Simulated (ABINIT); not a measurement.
A series of runs on PtSe2 (P-3m1).

Symmetry: P-3m1, No. 164, trigonal system. The conventional cell has a = 3.717 Å, b = 3.717 Å, c = 5.820 Å, α = 90.00°, β = 90.00°, γ = 120.00°. Nearest to Pt lie 6 Se at 2.52 Å. Se has 3 Pt at 2.52 Å nearest. Farther neighbours and most contacts between anions are not listed.

```
Pt Se
1.0
     3.71731    0.00000    0.00000
    -1.85865    3.21928    0.00000
     0.00000    0.00000    5.82007
Pt Se
1 2
Cartesian
  0.0000 0.0000 0.0000
  1.8587 1.0731 4.4965
  0.0000 2.1462 1.3236
```

The cell is the Materials Project's (PBE, PBE+U or r2SCAN) relaxed one; the ions were relaxed with PBE. Spin-orbit coupling is left out unless a run names it.

Gaps on the mesh. One mesh (3×3×2), Godby-Needs plasmon pole, bands up to a fixed energy, so that their count changes with the cell; hydrostatic strain per length. The ions were relaxed in each strained cell. Program: ABINIT 10.8.3.

```csv
run,strain (%),PBE gap (eV),G0W0 gap (eV)
-2 %,-2,0.466,1.226
-1 %,-1,0.587,1.369
+0 %,0,0.699,1.500
+2 %,2,0.899,1.729
```

**Question.** Fit the last column against the strain by a parabola and predict the withheld run, +1 % (strain = 1). How good is the prediction?

A parabola y = a + b x + c x² by least squares on 4 rows; the slopes between neighbouring rows, +0.1430, +0.1310 and +0.1145 eV per %, show how far the series bends.

G0W0: 1.500 +0.1257 x −0.0057 x² eV, with an r.m.s. residual of 0.000 eV. It predicts 1.620 eV; the run gave 1.620 eV, a miss of +0.000 eV, 0 % of the range of the series. The prediction is good.

At zero strain the slopes are +108 (PBE) and +126 (G0W0) meV per %. A change of 1 % in length is 3 % in volume, so the volume deformation potential of this gap is 4.19 eV in G0W0.

Limits: not at the basis limit; no spin polarisation; d states lean on the start; no spin-orbit coupling; coarse k mesh.

Measured cost of this study's runs, whether or not they are used above (ABINIT, PBE, PtSe2, 3 atoms, cutoff 48 Ha), all on 4 MPI ranks of Arm Neoverse V2, shared host:

| run | k-mesh | bands | screening cutoff | frequencies | runs | wall time |
| --- | --- | --- | --- | --- | --- | --- |
| SCF | 6×6×4 | – | – | – | 5 | 79 to 89 s each |
| states at fixed density | 3×3×2 | 147 to 162 | – | – | 5 | 72 to 82 s each |
| screening | 3×3×2 | 135 to 148 | 6 Ha | plasmon pole | 5 | 47 to 59 s each |
| G0W0 self-energy | 3×3×2 | 135 to 148 | 6 Ha | plasmon pole | 5 | 12 to 21 s each |

Each time is that of one step. Some steps read the files of earlier runs, which need not all be listed here.

[Paths, hosts, dates, memory and timing lines, banners, echoed tables and standing remarks are left out of the program output.]

[Logs are printed without paths, hosts, clocks, repeated set-up lines and the standing remarks that a program may print on its own settings, such as how far it seeks lower states.]

[Runs of the session that timed out or met a known fault of the program may be left out.]

[Hosts, paths, dates, database ids (printed as entryN), source tags and the programs' standing remarks are cut or masked in the printed files.]

[G0W0 gaps are taken among the corrected bands and points alone; a level outside them can change the order at an edge.]

[Where the unnamed code stands beside ABINIT at settings called matched, ABINIT's density can come from a denser mesh and the files from another edition; pairs whose starting gaps differed by over 0.03 eV were left out, so agreement reads better than it is.]
